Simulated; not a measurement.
# LiBeBO3 (P-1):B_Be, thermodynamic levels from a 96-atom cell

Aim: at which Fermi levels does B_Be in LiBeBO3 (P-1) change its charge? The model is a cell of 96 host atoms with 1 Be taken out and 1 B put in.

Main program and level: unnamed code; place-levels on PBEsol runs: charge-transition levels and formation energies with image-charge correction and potential alignment at the atomic sites; PAW set soft_1.

Report form: the programs' logs are mostly left out.

### 1. The structure

The cell holds 96 atoms: 16 Li, 15 Be, 17 B and 48 O. Cell: a = 9.233 Å, b = 9.349 Å, c = 11.702 Å, α = 68.2°, β = 72.1°, γ = 61.1°. It derives from LiBeBO3 (space group P-1). Nearest the centre at fractional (0.679, 0.364, 0.422): B51 at 0.00 Å, O79 at 1.57 Å, O57 at 1.62 Å, O59 at 1.66 Å, O72 at 1.72 Å, Be64 at 2.34 Å, B18 at 2.60 Å, B53 at 2.65 Å.

The host's dielectric constants go in as inputs: principal values (2.58, 2.85, 2.88) for the electrons alone, principal values (5.65, 5.83, 6.81) with the ions, computed on the host (DFPT, PBEsol).

The cell's shortest repeat is 9.2 Å.

### 2. What was run first

Levels follow from differences of total energies between charge states, each relaxed by itself.

Each atom starts 0.05 Å or so off its site in a random direction. Forces are taken at one point at (¼, ¼, ¼). The cell holds 1 electron fewer than the neutral one, with a uniform background that keeps it neutral on the whole.

The sampling was tested on the host first: at the k-points planned (1x1x1 shifted 0.25 0.25 0.25) its energy lies 0.000 eV an atom from the dense-mesh value, under the bound of 0.02 eV set for this test; that bounds the host's error, not the defect's.

One of the inputs; charge, spin and start change from state to state.

File qp1.relax/input.yaml:

```yaml
crystal:
  lattice:
    - [4.61668045, -0.00276014, 0.00357639]
    - [2.2582644, 4.09288163, -0.02612399]
    - [1.79108781, 1.52751063, 5.35662303]
  atoms:
    - { symbol: Li, position: [0.74320248, 0.13002834, 0.66278072] }
    - { symbol: Li, position: [0.25679752, 0.86997166, 0.33721928] }
    - { symbol: Be, position: [0.35708613, 0.72730762, 0.84405118] }
    - { symbol: Be, position: [0.64291387, 0.27269238, 0.15594882] }
    - { symbol: B, position: [0.0697098, 0.40312346, 0.76949273] }
    - { symbol: B, position: [0.9302902, 0.59687654, 0.23050727] }
    - { symbol: O, position: [0.33005692, 0.09934023, 0.76045475] }
    - { symbol: O, position: [0.66994308, 0.90065977, 0.23954525] }
    - { symbol: O, position: [0.1231854, 0.69092262, 0.70788961] }
    - { symbol: O, position: [0.8768146, 0.30907738, 0.29211039] }
    - { symbol: O, position: [0.74216276, 0.42321668, 0.83961375] }
    - { symbol: O, position: [0.25783724, 0.57678332, 0.16038625] }
  supercell: [2, 2, 2]
  defects: [{ substitution: { at: 50, symbol: B } }]
total_charge: 1
basis:
  ecutwfc: 420
  xc_grid: 2
hamiltonian:
  xc: pbesol
  pseudopotentials: { kind: paw, paw: { folder: soft_1 }, xc_functional: pbe }
kpoints:
  mp_grid: { grid: [1, 1, 1], shift: [0.25, 0.25, 0.25] }
scf:
  occupations: { method: fixed }
  max_iter: 100
output:
  forces: true
  charged_corrections:
    epsilon: [[2.82, -0.01, -0.08], [-0.01, 2.88, -0.01], [-0.08, -0.01, 2.61]]
    static_epsilon: [[5.74, -0.09, 0.01], [-0.09, 5.74, 0.04], [0.01, 0.04, 6.81]]
relax:
  f_tol: 0.02
  max_steps: 80
  random_displacement: { amplitude: 0.05, seed: 4169 }
checkpoint:
  write: "../qp1.relax.run"
  compress: false
  write_wavefunctions: true
  write_every: 100000
```

Started as:

```sh
dft run input.yaml --threads 4 --pin off --max-ram 7536MiB --backend cpu --events-out ev --progress --plain --runs-dir out
```

The relaxed structure is kept and the sampling changed to a 2×2×2 shifted mesh.

The run of this state that the levels use, under PBEsol:

File qp1.point/input.yaml:

```yaml
crystal:
  checkpoint: "../qp1.relax.run"
  host: checkpoint
total_charge: 1
basis:
  ecutwfc: 420
  xc_grid: 2
hamiltonian:
  xc: pbesol
  pseudopotentials: { kind: paw, paw: { folder: soft_1 }, xc_functional: pbe }
kpoints:
  mp_grid: { grid: [2, 2, 2], shift: [0.5, 0.5, 0.5] }
scf:
  occupations: { method: fermi_dirac, width: 0.01 }
  max_iter: 100
output:
  forces: true
  eigenvalues: true
  charged_corrections:
    epsilon: [[2.82, -0.01, -0.08], [-0.01, 2.88, -0.01], [-0.08, -0.01, 2.61]]
    static_epsilon: [[5.74, -0.09, 0.01], [-0.09, 5.74, 0.04], [0.01, 0.04, 6.81]]
    defect_position: [0.678543, 0.363654, 0.422026]
  eigenstates: { localisation: true }
  populations: true
  band_densities: [{ bands: [v1, v1] }, { bands: [c1, c1] }]
  write_density: true
  write_potential: true
  volumetric_format: npy
  elf: true
checkpoint:
  read: "../qp1.relax.run"
  write: "../qp1.point.run"
  compress: false
  write_wavefunctions: false
  write_every: 100000
```

Relaxations under PBEsol at one point at (¼, ¼, ¼); times on 4 threads of Arm Neoverse V1, shared host:

| charge | moment (μB) | occupations | outcome | steps | largest displacement against the far atoms (Å) | time |
| --- | --- | --- | --- | --- | --- | --- |
| 0 | 1 | fixed | converged | 8 | 0.36 | 3.1 min |
| +1 | 0 | fixed | converged | 8 | 0.16 | 97 s |

Single points under PBEsol at a 2×2×2 shifted mesh; times on 4 threads of Arm Neoverse V1, shared host:

| charge | moment (μB) | occupations | outcome | time |
| --- | --- | --- | --- | --- |
| 0 | 1 | fermi-dirac | converged | 3.6 min |
| +1 | 0 | fermi-dirac | converged | 91 s |

Distances (Å) from B51 to the nearest atoms after relaxation with PBEsol:

| charge | moment (μB) | 1. | 2. | 3. | 4. | 5. | 6. |
| --- | --- | --- | --- | --- | --- | --- | --- |
| 0 | 1 | O 1.44 | O 1.46 | O 1.54 | O 1.55 | Be 2.34 | B 2.56 |
| +1 | 0 | O 1.45 | O 1.48 | O 1.52 | O 1.54 | Be 2.33 | B 2.54 |

### 3. Placing the levels, PBEsol

A charged cell interacts with its images and the background, and its potential has another zero than the host's. place-levels removes the first by a point-charge model, screened by the static dielectric constant since the ions have relaxed around the charge, and the second by comparing potentials at atoms far from the defect.

The host is a run of the defect-free crystal in the same cutoffs, grids and k-points, so that basis and sampling errors cancel in part in the differences. The host is run in a cell of 12 atoms on a matching mesh. Its band edges are searched through the zone by a band path, so the gap is smaller than, or equal to, that on the mesh. Chemical potentials are energies per atom of Be (hcp) and B (alpha-rhombohedral (B12)), run with the same functional and cutoff.

File levels.point.yaml:

```yaml
host:
  run: host.point.run
states: [q0_M1.point.run, qp1.point.run]
geometry_from:
  q0_M1.point.run: q0_M1.relax.run
  qp1.point.run: qp1.relax.run
  host.point.run: host.relax.run
chemical_potentials:
  Be:
    energy: -90.352564
    dataset: "<sha256 of the dataset>"
  B:
    energy: -152.669504
    dataset: <sha256 of the dataset>
epsilon:
  - [2.82, -0.01, -0.08]
  - [-0.01, 2.88, -0.01]
  - [-0.08, -0.01, 2.61]
static_epsilon:
  - [5.74, -0.09, 0.01]
  - [-0.09, 5.74, 0.04]
  - [0.01, 0.04, 6.81]
vertical:
  - { from: qp1.point.run, to: qp1.point_neutral.run }
```

Started as:

```sh
dft place-levels levels.point.yaml -- --threads 4 --pin off --max-ram 7536MiB
```

Wall time 0.25 s (4 threads of Arm Neoverse V1, shared host).

Under PBEsol the gap is 6.14 eV, (+1/0) 4.87 eV.

Levels between the charges placed, in eV above the valence top:

```
        gap (eV)  (+1/0)
PBEsol      6.14    4.87
```

Corrections by state:

```csv
charge,moment (μB),image terms and alignment (eV),band filling (eV),ε used,"over the lowest of its charge, as the program ranks them, band filling apart (eV)"
+1,0.0,0.367,-,"principal values (5.65, 5.83, 6.81)",0.000
0,1.0,0.000,-,-,0.000
```

The charged structures listed were also run neutral, and place-levels reads from each pair, by the potential or the spins, how wide the charge is by which they differ; that can be the carrier of either run.

| charge | rms radius (Å) | spread where it is widest against the cell (Å) | wide from (Å) | reading |
| --- | --- | --- | --- | --- |
| +1 | 4.2 | 2.26 | 1.37 | wide |

The neutral runs of these pairs need not share the spin of the lowest neutral state, and very wide values only mean spread over the cell.

From the program's caveats on the states, each cut to its opening words:

- charge +1: it parts from the run at its places by a charge that spreads by about 2.3 Å along one vector (1.4 Å or more is wide), by its potential at epsilon [[2.82, [...]
- charge +1: its displacements don't fall off away from the defect: farther atoms stand 0.031 Å off the host's places
- charge 0 (1 μB): the far atoms show a dipole or second moment of the defect's charge, for which the correction takes or leaves out 0.151 eV: further moments aren't read, and [...]
- charge 0 (1 μB): its displacements don't fall off away from the defect: farther atoms stand 0.039 Å off the host's places

Chemical potentials of the elements' reference phases, run alike. Formation energies (elemental references), with the Fermi level at the valence top and at the conduction bottom (gap 6.14 eV):

```csv
charge,at valence top (eV),at conduction bottom (eV),correction included (eV)
+1,-1.03,5.11,0.37
0,3.85,3.85,0.00
```

(Fermi level (eV), lowest formation energy (eV)): (0.00, -1.03), (0.56, -0.47), (1.11, 0.09), (1.67, 0.65), (2.23, 1.20), (2.79, 1.76), (3.35, 2.32), (3.91, 2.88), (4.46, 3.44), (5.02, 3.85), (5.58, 3.85), (6.14, 3.85)

### 4. The same at the relaxations' own k-points

The relaxations' own energies give the levels at their sampling, for comparison.

File levels.relax_mesh.yaml:

```yaml
host:
  run: host.relax.run
states: [q0_M1.relax.run, qp1.relax.run]
chemical_potentials:
  Be:
    energy: -90.352564
    dataset: "<sha256 of the dataset>"
  B:
    energy: -152.669504
    dataset: <sha256 of the dataset>
```

Started as:

```sh
dft place-levels levels.relax_mesh.yaml -- --threads 4 --pin off --max-ram 7536MiB
```

Run time: 0.1 s. Hardware: 4 threads.

Levels between neighbouring charges, in eV above the valence top:

```
                        gap (eV)  (+1/0)
one point at (¼, ¼, ¼)      6.14    4.86
  a 2×2×2 shifted mesh      6.14    4.87
```

Going from one point at (¼, ¼, ¼) to a 2×2×2 shifted mesh moves the levels that carry no band-filling term by up to 0.01 eV and formation energies against the elements by up to 0.01 eV.

### 5. Placing the levels, r2SCAN

r2SCAN on the same structure is run to see how far the result rests on the functional, though not on the errors that semilocal functionals share; the sampling changes too, to one point at (¼, ¼, ¼), so differences hold both changes.

qp1.r2scan/input.yaml, as its differences from qp1.point/input.yaml of step 2:

```diff
@@ -5,9 +5,9 @@
 basis:
-  ecutwfc: 420
+  ecutwfc: 500
   xc_grid: 2
 hamiltonian:
-  xc: pbesol
-  pseudopotentials: { kind: paw, paw: { folder: soft_1 }, xc_functional: pbe }
+  xc: r2scan
+  pseudopotentials: { kind: paw, paw: { folder: soft_1 } }
 kpoints:
-  mp_grid: { grid: [2, 2, 2], shift: [0.5, 0.5, 0.5] }
+  mp_grid: { grid: [1, 1, 1], shift: [0.25, 0.25, 0.25] }
 scf:
@@ -30,4 +30,3 @@
 checkpoint:
-  read: "../qp1.relax.run"
-  write: "../qp1.point.run"
+  write: "../qp1.r2scan.run"
   compress: false
```

Elapsed: 44 s, on 4 threads; peak memory 2.1 GiB; 2.8 min of CPU time.

File levels.r2scan.yaml:

```yaml
host:
  run: host.r2scan.run
states: [q0_M1.r2scan.run, qp1.r2scan.run]
geometry_from:
  q0_M1.r2scan.run: q0_M1.relax.run
  qp1.r2scan.run: qp1.relax.run
  host.r2scan.run: host.relax.run
chemical_potentials:
  Be:
    energy: -93.340556
    dataset: "<sha256 of the dataset>"
  B:
    energy: -156.554104
    dataset: <sha256 of the dataset>
```

Started as:

```sh
dft place-levels levels.r2scan.yaml -- --threads 4 --pin off --max-ram 7536MiB
```

Elapsed: 0.18 s, on 4 threads.

Under r2SCAN the gap is 6.97 eV, (+1/0) 5.28 eV.

### 6. A changed set-up

The levels are placed again with one choice changed, to see how much they rest on it.

File levels.try0.yaml:

```yaml
host:
  run: host.point.run
states: [q0_M1.point.run, qp1.point.run]
geometry_from:
  q0_M1.point.run: q0_M1.relax.run
  qp1.point.run: qp1.relax.run
  host.point.run: host.relax.run
chemical_potentials:
  Be:
    energy: -90.352564
    dataset: "<sha256 of the dataset>"
  B:
    energy: -152.669504
    dataset: <sha256 of the dataset>
epsilon: 3.68
static_epsilon: 8.08
vertical:
  - { from: qp1.point.run, to: qp1.point_neutral.run }
```

Started as:

```sh
dft place-levels levels.try0.yaml -- --threads 4 --pin off --max-ram 7536MiB
```

The job ended after 0.25 s (4 threads).

The change: dielectric constants a third too high.

Levels in eV above the valence top; the changed ones are not the defect's:

```
           gap (eV)  (+1/0)
  changed      6.14    4.94
as set up      6.14    4.87
```

The largest shift is 0.07 eV.

### 7. Cost and result

Levels between neighbouring charges, in eV above each run's own valence top:

```csv
,gap (eV),(+1/0),CPU time a state at this stage (restarts are quicker than cold starts)
"PBEsol, 2×2×2 shifted mesh",6.14,4.87,9.5 min
"r2SCAN on PBEsol structures, (¼, ¼, ¼)",6.97,5.28,5.4 min
```

### 8. What came out

```yaml
gap_of_the_host: 6.14 eV (PBEsol)
level_plus_1_over_0: 4.87 eV above the valence top
lowest_of_the_charges_placed_just_above_the_valence_top_0p02_ev: +1
lowest_of_the_charges_placed_just_below_the_conduction_bottom_0p02_ev: 0
lowest_formation_energy_at_mid_gap_of_the_charges_run_elemental_references: 2.04 eV
```

Of the charges placed (0 and +1), the lowest changes at 4.87 eV (+1/0) above the valence top, in a gap of 6.14 eV. Charges above +1 and below 0 were not placed, so these runs say nothing of levels that involve them. States placed: +1 at 0 μB; 0 at 1 μB. Other spin states or structures, where not listed, weren't placed. Going from one point at (¼, ¼, ¼) to a 2×2×2 shifted mesh moves the levels that carry no band-filling term by up to 0.01 eV and formation energies against the elements by up to 0.01 eV. Limits: PBEsol makes the gap too small and tends to spread out bound carriers; where a gas molecule sets a chemical potential or the host's formation energy, its binding is uncorrected.

[Logs are printed without paths, hosts, clocks, repeated set-up lines and the standing remarks that a program may print on its own settings, such as how far it seeks lower states.]

[Hosts, paths, dates, database ids (printed as entryN), source tags and the programs' standing remarks are cut or masked in the printed files.]

[Where a table of states has a column of steps, it counts the stored structures, which are thinned; the runs took as many ionic steps or more.]

[A defect's name tells the site on which it was built; relaxed atoms can leave that site.]

[For some hosts the program warned that the k-mesh of the response run may be too coarse for force constants and the static dielectric constant; such warnings are not shown here.]
